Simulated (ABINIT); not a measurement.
LiBr (Fm-3m): ε∞ against volume

The cell of LiBr (Fm-3m) is scaled evenly and the response computed anew at each volume, on one mesh.

Cell: a, b, c = 3.890, 3.890, 3.890 Å (primitive vectors), 2 atoms.

Method: ABINIT 10.8.3, PBE, independent particles, k-mesh 10×10×10, Lorentzian half width 0.04 eV.

Launch of the response step: `optic optic.abi`. The series took 2.1 min in all, its band step included, on 4 threads of Arm Neoverse V2, with other jobs on the host.

| V/V₀ | V (Å³, primitive cell) | ε∞ |
| --- | --- | --- |
| 0.94 | 39.13 | 3.8458 |
| 0.97 | 40.37 | 3.7849 |
| 1.00 | 41.62 | 3.7311 |
| 1.03 | 42.87 | 3.6772 |
| 1.06 | 44.12 | ? |

For small changes the quantity should be close to linear in ln V.

Working, on the rows shown:

| x = ln(V/V₀) | y = ε∞ |
| --- | --- |
| -0.0618754 | 3.8458 |
| -0.0304592 | 3.7849 |
| 0 | 3.7311 |
| 0.0295588 | 3.6772 |

Means: x̄ = -0.015694, ȳ = 3.7598. Σ(x − x̄)(y − ȳ) = -0.008531, Σ(x − x̄)² = 0.004645. Slope = -0.008531 / 0.004645 = -1.837; intercept = ȳ − slope · x̄ = 3.7309. The line misses the rows shown by at most 0.002.

**Question.** Predict the last column of the withheld row from the fit.

**Answer.** At x = 0.058269 the line gives y = 3.6239. The run gave 3.6262, so the extrapolation is off by 0.0023, 1.0 % of the range in the table.

Between the rows on either side of x = 0 the slope is (3.6772 − 3.7849) / (0.029559 − (-0.030459)) = -1.794. So d ln ε∞/d ln V = -0.48 at V₀: ε∞ rises under slight compression. Fixed polarisabilities with Lorentz local fields (Clausius-Mossotti) would give −(ε − 1)(ε + 2)/3ε = -1.40, so the polarisability itself falls as the cell is compressed. Excitons are left out and so are local fields; PBE gaps are as a rule too small. The values come from a sum over the points of one k-mesh and carry its error, which grows as the direct gap shrinks. Spin-orbit coupling is left out.
